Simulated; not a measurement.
# MnS: parallel and opposed starts, part 2 of 2

Does MnS prefer parallel or opposed moments?

Plane-wave spin-polarised DFT; first run at PBEsol with U = 4 eV on Mn d; each input names its own settings.

So far, largest site moment (μB): step 2 (order 1, typed as ferro +) 4.49; step 3 (order 2, typed as antiferro q=(0,1/2,1/2) +−) 4.47; step 4 (run 3 (antiferro q=(0,0,1/2) +−)) 4.41.

The database entry behind the starting cell differs from later determinations by our own check (an axis about 0.2 % short against later determinations), so it need not match the best structure at ambient conditions.

## (5) Order 4, typed as antiferro q=(0,1/2,1/2) +−

Level of this step: PBEsol with U = 4 eV on Mn d; plane-wave spin-polarised DFT, collinear, default PAW files, self-consistent single point.

A self-consistent run from these starting moments shows which magnetic state they lead to.

An open shell under U can end in several orbital states, so this order is run again from the occupation matrices of the lowest run so far.

input.yaml reads:

```yaml
crystal:
  lattice:
    - [0.0, 2.6045, 2.6045]
    - [5.209, 0.0, 5.209]
    - [5.209, 2.6045, 2.6045]
  atoms:
    - { symbol: Mn, position: [0.0, 0.0, 0.0], spin: 4.5 }
    - { symbol: Mn, position: [0.0, 0.5, 0.0], spin: -4.5 }
    - { symbol: S, position: [0.5, 0.0, 0.5] }
    - { symbol: S, position: [0.5, 0.5, 0.5] }
magnetization:
  spin_polarized: true
kpoints:
  mp_grid: { grid: [10, 5, 10] }
hamiltonian:
  xc: pbesol
  hubbard:
    occupation_matrices:
      a0_more:
        matrix:
          - [0.9902, 0.0002, 0.0002, 0.0, -0.0004]
          - [0.0002, 0.9967, 0.0, 0.0003, 0.0]
          - [0.0002, 0.0, 0.9967, -0.0003, 0.0]
          - [0.0, 0.0003, -0.0003, 0.9902, 0.0]
          - [-0.0004, 0.0, 0.0, 0.0, 0.9967]
      a0_less:
        matrix:
          - [0.1293, -0.0006, -0.0006, 0.0, 0.0012]
          - [-0.0006, 0.0274, 0.0, -0.001, 0.0]
          - [-0.0006, 0.0, 0.0274, 0.001, 0.0]
          - [0.0, -0.001, 0.001, 0.1293, 0.0]
          - [0.0012, 0.0, 0.0, 0.0, 0.0274]
    sites:
      - { site: 0, l: d, u_eff: 4.0, starting_ns: [{ spin: up, occupation_matrix: a0_more }, { spin: down, occupation_matrix: a0_less }] }
      - { site: 1, l: d, u_eff: 4.0, starting_ns: [{ spin: up, occupation_matrix: a0_less }, { spin: down, occupation_matrix: a0_more }] }
    projectors: ortho-atomic
scf:
  occupations: { method: fermi_dirac, width: 0.1 }
  lower_state_search: "off"
checkpoint:
  write: ground.run
  compress: false
  write_wavefunctions: false
  write_every: 100000
```

Launch:

```
$ dft run input.yaml --threads 4 --pin off --max-ram 8192MiB --backend cpu --events-out ev --progress --plain --runs-dir out
```

Numbers of over 12 decimals in the logs are rounded to 6 here.

The log of the run:

```text
[...]
Crystal: 4 atoms, lattice volume = 70.670 Å³
Basis set: ecut = 420 eV, 1393 PW (Γ)
Bands: 31, of which v1, the nominal top of the filled ones, is band 21 counted from 1 (20 counted from 0)
Symmetry: 2 space group operations
k-points: 252 of 500
[...]
Starting moments: Σ|m| = 9 μB on 2 of 4 sites
[...]
Free energy (F): -9507.267350 eV
[...]
Internal energy: -9507.266927 eV  (E = F + TS)
E sigma→0 (E₀):  -9507.267138 eV
Entropy (-TS):   -0.000423 eV (-0.106 meV/atom)
Fermi energy:    10.591155 eV
[...]
--- Specified on-site occupations, and those of the state reported ---
  electrons in the specified blocks: 10.6226 specified, 10.5623 found
[...]
Occupation matrices written to <dir>
[key lines of the parts left out:]
SCF converged after 11 iterations
Magnetization: 0.0000 μB (21.0000 up, 21.0000 down)
```

It took 11 s on 4 threads of Arm Neoverse V1, shared host; peak memory 1 GiB; 42 s of CPU time.

The run ends antiferromagnetic, with moments up to 4.47 μB, 8.72 meV an atom below the first run in free energy.

It ends on the same state as the earlier run of this order.

## (6) Start 5: ferro +

An open shell under U can end in several orbital states, so this order is run again from the occupation matrices of the lowest run so far.

Edit input.yaml of step 5 so:

```diff
@@ -3,8 +3,6 @@
     - [0.0, 2.6045, 2.6045]
-    - [5.209, 0.0, 5.209]
-    - [5.209, 2.6045, 2.6045]
+    - [2.6045, 0.0, 2.6045]
+    - [2.6045, 2.6045, 0.0]
   atoms:
     - { symbol: Mn, position: [0.0, 0.0, 0.0], spin: 4.5 }
-    - { symbol: Mn, position: [0.0, 0.5, 0.0], spin: -4.5 }
-    - { symbol: S, position: [0.5, 0.0, 0.5] }
     - { symbol: S, position: [0.5, 0.5, 0.5] }
@@ -13,3 +11,3 @@
 kpoints:
-  mp_grid: { grid: [10, 5, 10] }
+  mp_grid: { grid: [10, 10, 10] }
 hamiltonian:
@@ -34,3 +32,2 @@
       - { site: 0, l: d, u_eff: 4.0, starting_ns: [{ spin: up, occupation_matrix: a0_more }, { spin: down, occupation_matrix: a0_less }] }
-      - { site: 1, l: d, u_eff: 4.0, starting_ns: [{ spin: up, occupation_matrix: a0_less }, { spin: down, occupation_matrix: a0_more }] }
     projectors: ortho-atomic
```

The log of the run:

```text
[...]
Crystal: 2 atoms, lattice volume = 35.335 Å³
Basis set: ecut = 420 eV, 701 PW (Γ)
Bands: 17, of which v1, the nominal top of the filled ones, is band 11 counted from 1 (10 counted from 0)
Symmetry: 4 space group operations
k-points: 282 of 1000
[...]
Starting moments: Σ|m| = 4.5 μB on 1 of 2 sites
[...]
Free energy (F): -4753.616226 eV
[...]
Internal energy: -4753.615737 eV  (E = F + TS)
E sigma→0 (E₀):  -4753.615982 eV
Entropy (-TS):   -0.000489 eV (-0.245 meV/atom)
Fermi energy:    10.582026 eV
[...]
--- Specified on-site occupations, and those of the state reported ---
  electrons in the specified blocks: 5.3113 specified, 5.2751 found
[...]
Occupation matrices written to <dir>
[key lines of the parts left out:]
SCF converged after 10 iterations
Magnetization: 4.9995 μB (12.9998 up, 8.0002 down)
```

Wall time 6.2 s (4 threads); peak memory 0.55 GiB; 23 s of CPU time.

The run ends ferromagnetic, with moments up to 4.49 μB.

It ends on the same state as the earlier run of this order.

## (7) Ranking

Lowest of the starts tried; no proof of the ground state. Ranking, by row:

| typed order | final state | order kept | energy over the lowest (meV an atom) | energy (meV a magnetic atom) | largest moment (μB) | net moment (μB a cell) | atoms |
| --- | --- | --- | --- | --- | --- | --- | --- |
| antiferro q=(0,0,1/2) +- | antiferromagnetic | yes | 0 | 0 | 4.408 | 0 | 4 |
| antiferro q=(0,1/2,1/2) +- | antiferromagnetic | yes | 18.12 | 36.25 | 4.469 | 0 | 4 |
| ferro + | ferromagnetic | yes | 26.85 | 53.7 | 4.493 | 5 | 2 |

## (8) Against a Heisenberg model

Couplings from a run on the lowest state (constrained moments), the nearest shells, then any above a tenth of the largest J:

| pair | distance (Å) | mean J (meV) | range within the shell (meV) |
| --- | --- | --- | --- |
| Mn–Mn | 3.68 | -0.646 | 0.042 |
| Mn–Mn | 5.21 | -2.20 | 0 |
| Mn–Mn | 6.38 | -0.105 | 0.025 |
| Mn–Mn | 7.37 | -0.233 | 0.014 |
| Mn–Mn | 8.24 | -0.0954 | 0 |
| Mn–Mn | 9.02 | -0.0229 | 0 |
| Mn–Mn | 9.75 | 9.1e-4 | 0 |
| Mn–Mn | 10.42 | 0.0204 | 0 |

With E = −Σ J e·e over ordered pairs, summed pair by pair out to 11.05 Å, the orders cost (meV a magnetic atom):

| typed order | self-consistent | from the couplings |
| --- | --- | --- |
| antiferro q=(0,0,1/2) +- | 0.0 | 0.0 |
| antiferro q=(0,1/2,1/2) +- | 36.3 | 22.6 |
| ferro + | 53.7 | 39.5 |

## (9) What came out

| Quantity | Value |
| --- | --- |
| lowest state found | antiferromagnetic (typed antiferro q=(0,0,1/2) +−) |
| largest site moment in that state | 4.41 μB |
| net moment a cell in that state | 0 μB |
| next state | antiferromagnetic, 36.3 meV a magnetic atom higher |

Of the runs that finished, the antiferromagnetic state from the start «antiferro q=(0,0,1/2) +−» lies lowest, with moments up to 4.41 μB, 36 meV a magnetic atom below the next, another antiferromagnetic state. The moments on Mn change by no more than 2 % between the orders, so they keep their size. The couplings rank the orders as the self-consistent runs do; the largest miss is 14.2 meV, on an order at 53.7 meV.

What this leaves open: Only 3 distinct collinear end states were compared; further patterns, canted and longer-period orders are not in the ranking. The cell is a database entry; whether it is the phase that this substance takes at low temperature was not checked, so the results belong to this structure alone. The program's own search for lower states was off in the run that this rests on.

[Logs and program files are shortened in this print: banners, set-up blocks, solver, clock and traceback lines can be left out without a mark of their own.]

[Logs are printed without paths, hosts, clocks, repeated set-up lines and the standing remarks that a program may print on its own settings, such as how far it seeks lower states.]

[Hosts, paths, dates, database ids (printed as entryN), source tags and the programs' standing remarks are cut or masked in the printed files.]

[Where a cell is said to come from a database of computed structures, the database is the Materials Project.]
